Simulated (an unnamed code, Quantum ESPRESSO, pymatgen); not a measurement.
## How much do settings and programs move the PBE cell of SrTiO3?

The experiment: a structure determination of SrTiO3 (doi:10.1007/s002690000103, 2000; from the Crystallography Open Database) gives coordinates of symmetry Pm-3m and, in the standard setting, a = 3.9053 Å; the temperature isn't stated. Of 2 other database entries left by a screen for date, conditions and known doubts (one for each paper, copies merged, outliers from papers on other subjects dropped), 2 agree within 0.3 % on the edges; their volumes differ by -0.5 to 0.0 %. An edge of 3.905 Å at 300 K is reported in pmc:4588568. The database also has entries of this formula in I4/mcm, which weren't examined. The runs start from another database entry of the same phase, one of these (a = 3.8990 Å). The calculations give a static lattice, without the thermal and zero-point expansion that the measured cell holds, so a cell somewhat smaller than measured can be the better one. Before PBE is judged against this, how far do numerical settings and the program move its result?

Method: plane-wave DFT, scalar-relativistic, without spin-orbit coupling; levels PBE, program as each step says, in the unnamed code.

Report form: the programs' logs are mostly left out.

## Step 1: Set-up

It takes space group Pm-3m (No. 221, cubic). Conventional cell: a = 3.899 Å, b = 3.899 Å, c = 3.899 Å, α = 90.00°, β = 90.00°, γ = 90.00°. Sr has 12 O at 2.76 Å nearest. Nearest to Ti lie 6 O at 1.95 Å. Nearest to O lie 2 Ti at 1.95 Å and 4 Sr at 2.76 Å. Farther neighbours and most contacts between anions are not listed.

## Step 2: PBE, the base run

The work starts with PBE at the base settings of this series. The cutoff is 420 eV.

The input, input.yaml:

```yaml
crystal:
  lattice:
    - [3.899, 0.0, 0.0]
    - [0.0, 3.899, 0.0]
    - [0.0, 0.0, 3.899]
  atoms:
    - { symbol: Sr, position: [0.5, 0.5, 0.5] }
    - { symbol: Ti, position: [0.0, 0.0, 0.0] }
    - { symbol: O, position: [0.5, 0.0, 0.0] }
    - { symbol: O, position: [0.0, 0.5, 0.0] }
    - { symbol: O, position: [0.0, 0.0, 0.5] }
kpoints:
  mp_grid: { grid: [7, 7, 7] }
scf:
  occupations: { method: fermi_dirac, width: 0.05 }
hamiltonian:
  xc: pbe
  pseudopotentials: { kind: paw, paw: { folder: soft_1 } }
relax:
  f_tol: 0.01
  max_steps: 60
  cell: { stress_tol: 0.02 }
output:
  forces: true
  stress: true
  write_density: true
  write_potential: true
  elf: true
  volumetric_format: npy
```

Started as:

```
dft run input.yaml --threads 4 --pin off --max-ram 10240MiB --backend cpu --events-out ev --progress --plain --runs-dir out
```

Run time: 4 s. Hardware: 4 threads of Arm Neoverse V1, shared host; peak memory 0.37 GiB.

Relaxation path:

| step | energy less that of the first step (eV) | largest force component (eV/Å) | pressure (GPa) | volume (Å³) |
| --- | --- | --- | --- | --- |
| 1 | 0.0000 | 0.0000 | 5.22 | 59.27 |
| 2 | -0.0234 | 0.0000 | 0.47 | 60.80 |
| 3 | -0.0233 | 0.0000 | 0.02 | 60.95 |
| 4* | -0.0274 | 0.0000 | 0.15 | 60.95 |
| 5 | -0.0274 | 0.0000 | 0.00 | 61.00 |
| 6* | -0.0275 | 0.0000 | 0.00 | 61.00 |

Relaxation steps marked * repeat the geometry before them on a plane-wave basis chosen anew for their cell, so energy and pressure can jump there.

Forces are held to the 48 operations that the run works with; a distortion that breaks them can't arise in this run.

| conventional cell, symmetrised | before | after | change |
| --- | --- | --- | --- |
| a (Å) | 3.899 | 3.937 | +1.0 % |
| b (Å) | 3.899 | 3.937 | +1.0 % |
| c (Å) | 3.899 | 3.937 | +1.0 % |
| volume (Å³/atom) | 11.85 | 12.20 | +2.9 % |

Final coordinates:

```xyz
5
Lattice="3.9365 0.0000 0.0000 0.0000 3.9365 0.0000 0.0000 0.0000 3.9365" Properties=species:S:1:pos:R:3 pbc="T T T"
Sr    1.9683    1.9683    1.9683
Ti    0.0000    0.0000    0.0000
O     1.9683    0.0000    0.0000
O     0.0000    1.9683    0.0000
O     0.0000    0.0000    1.9683
```

Conventional cell: a = 3.9365 Å (+0.80 %); volume 12.200 Å³ an atom.

PBE: volume error +2.4 %.

## Step 3: PBE, cutoff 600 eV

This run takes the base input with another plane-wave cutoff. Stress converges more slowly with the basis than energy does, so cells feel a low cutoff first.

Edit input.yaml of step 2 so:

```diff
@@ -25,5 +25,3 @@
   stress: true
-  write_density: true
-  write_potential: true
-  elf: true
-  volumetric_format: npy
+basis:
+  ecutwfc: 600
```

The job ended after 4.1 s (4 threads; peak memory 0.42 GiB; 15 s of CPU time).

Conventional cell: a = 3.9365 Å (+0.80 %); volume 12.200 Å³ an atom.

PBE, cutoff 600 eV: volume error +2.4 %, against +2.4 % for PBE; the edges move by 0.00 % at most.

## Step 4: PBE, k-mesh 9×9×9

This run takes the base input with another k-mesh, to see whether the cell has converged in Brillouin-zone sampling.

Edit input.yaml of step 3 so:

```diff
@@ -12,3 +12,3 @@
 kpoints:
-  mp_grid: { grid: [7, 7, 7] }
+  mp_grid: { grid: [9, 9, 9] }
 scf:
@@ -25,3 +25 @@
   stress: true
-basis:
-  ecutwfc: 600
```

It took 5.4 s on 4 threads; peak memory 0.4 GiB.

Conventional cell: a = 3.9365 Å (+0.80 %); volume 12.200 Å³ an atom.

PBE, k-mesh 9×9×9: volume error +2.4 %, against +2.4 % for PBE; the edges move by 0.00 % at most.

## Step 5: PBE, norm-conserving

Norm-conserving potentials replace PAW as a check on the core treatment; they need a much higher cutoff.

Edit input.yaml of step 4 so:

```diff
@@ -12,3 +12,3 @@
 kpoints:
-  mp_grid: { grid: [9, 9, 9] }
+  mp_grid: { grid: [7, 7, 7] }
 scf:
@@ -17,3 +17,3 @@
   xc: pbe
-  pseudopotentials: { kind: paw, paw: { folder: soft_1 } }
+  pseudopotentials: { kind: nc }
 relax:
```

Wall time 12 s (4 threads); peak memory 0.55 GiB; 44 s of CPU time.

Conventional cell: a = 3.9357 Å (+0.78 %); volume 12.192 Å³ an atom.

PBE, norm-conserving: volume error +2.4 %, against +2.4 % for PBE; the edges move by 0.02 % at most.

## Step 6: PBE, smearing 0.01 eV

This run takes the base input with another smearing width, since occupation smearing acts like an electronic temperature.

Edit input.yaml of step 5 so:

```diff
@@ -14,6 +14,6 @@
 scf:
-  occupations: { method: fermi_dirac, width: 0.05 }
+  occupations: { method: fermi_dirac, width: 0.01 }
 hamiltonian:
   xc: pbe
-  pseudopotentials: { kind: nc }
+  pseudopotentials: { kind: paw, paw: { folder: soft_1 } }
 relax:
```

It took 3.6 s on 4 threads; peak memory 0.36 GiB; 12 s of CPU time.

Conventional cell: a = 3.9365 Å (+0.80 %); volume 12.200 Å³ an atom.

PBE, smearing 0.01 eV: volume error +2.4 %, against +2.4 % for PBE; the edges move by 0.00 % at most, and across a gap the smearing has little to act on.

## Step 7: PBE (QE, GBRV)

Another program, Quantum ESPRESSO, with other potentials tests how much of the PBE result belongs to the implementation.

The input, pw.in:

```
&control
  calculation = 'vc-relax'
  pseudo_dir = './'
  outdir = './tmp'
  disk_io = 'none'
  tstress = .true.
  tprnfor = .true.
  forc_conv_thr = 3.89e-04
  etot_conv_thr = 1.0e-4
  nstep = 60
/
&system
  ibrav = 0
  nat = 5
  ntyp = 3
  ecutwfc = 40
  ecutrho = 240
  occupations = 'smearing'
  smearing = 'fd'
  degauss = 0.00367
/
&electrons
  conv_thr = 2.5e-08
  mixing_beta = 0.4
  electron_maxstep = 120
/
&ions
/
&cell
  press_conv_thr = 0.15
/
ATOMIC_SPECIES
  Sr 87.620 sr_pbe_v1.uspp.F.UPF
  Ti 47.867 ti_pbe_v1.4.uspp.F.UPF
  O 15.999 o_pbe_v1.2.uspp.F.UPF
CELL_PARAMETERS angstrom
  3.89900000 0.00000000 0.00000000
  0.00000000 3.89900000 0.00000000
  0.00000000 0.00000000 3.89900000
ATOMIC_POSITIONS crystal
  Sr 0.50000000 0.50000000 0.50000000
  Ti 0.00000000 0.00000000 0.00000000
  O 0.50000000 0.00000000 0.00000000
  O 0.00000000 0.50000000 0.00000000
  O 0.00000000 0.00000000 0.50000000
K_POINTS automatic
  7 7 7 0 0 0
```

Started as:

```
OMP_NUM_THREADS=1 mpirun -n 4 pw.x -nk 4 -in pw.in > pw.x.log
```

Conventional cell: a = 3.9378 Å (+0.83 %); volume 12.212 Å³ an atom.

PBE (QE, GBRV): volume error +2.5 %, against +2.4 % for PBE; the edges move by 0.03 % at most.

## Step 8: All runs together

| run | Δa (%) | ΔV (%) | wall time |
| --- | --- | --- | --- |
| PBE | +0.80 | +2.4 | 4 s |
| PBE, cutoff 600 eV | +0.80 | +2.4 | 4.1 s |
| PBE, k-mesh 9×9×9 | +0.80 | +2.4 | 5.4 s |
| PBE, norm-conserving | +0.78 | +2.4 | 12 s |
| PBE, smearing 0.01 eV | +0.80 | +2.4 | 3.6 s |
| PBE (QE, GBRV) | +0.83 | +2.5 | – |

The unnamed code times are on 4 threads of Arm Neoverse V1, shared host.

## Step 9: What came out

* measured volume: 11.912 Å³ an atom
* PBE, base settings: 12.200 Å³ an atom (+2.4 %)
* range over the runs of the table: +2.4 to +2.5 %

Among the runs of the table, settings and programs move the PBE volume by 0.1 points at most (PBE (QE, GBRV)) and single edges by 0.03 %, against a volume error of +2.4 % in the base run. A denser mesh and a higher cutoff move no edge by more than 0.01 %. Across programs and their potentials the volume differs by +0.1 points (PBE (QE, GBRV)); their own cutoffs and meshes weren't tested, so this compares set-ups and not programs. Thermal and zero-point motion add to the measured volume, from a few tenths of a percent in stiff or open networks to a few percent in soft salts, soft metals and crystals of the lightest elements. A static lattice lacks it, so the fair target lies below the measured volume, by an amount that wasn't calculated. The other entries differ from the reference by up to 0.5 % in volume. Entries of lower symmetry may be the phase that is stable on cooling, which a static calculation would prefer. The series held 18 more runs that this account leaves out, of which 6 used unsound settings on purpose. Their results may lie outside the ranges given here.

[Logs are printed without paths, hosts, clocks, repeated set-up lines and the standing remarks that a program may print on its own settings, such as how far it seeks lower states.]

[Hosts, paths, dates, database ids (printed as entryN), source tags and the programs' standing remarks are cut or masked in the printed files.]

[Quantum ESPRESSO's closing line is left out.]

[This study's Quantum ESPRESSO runs used version 7.5.]
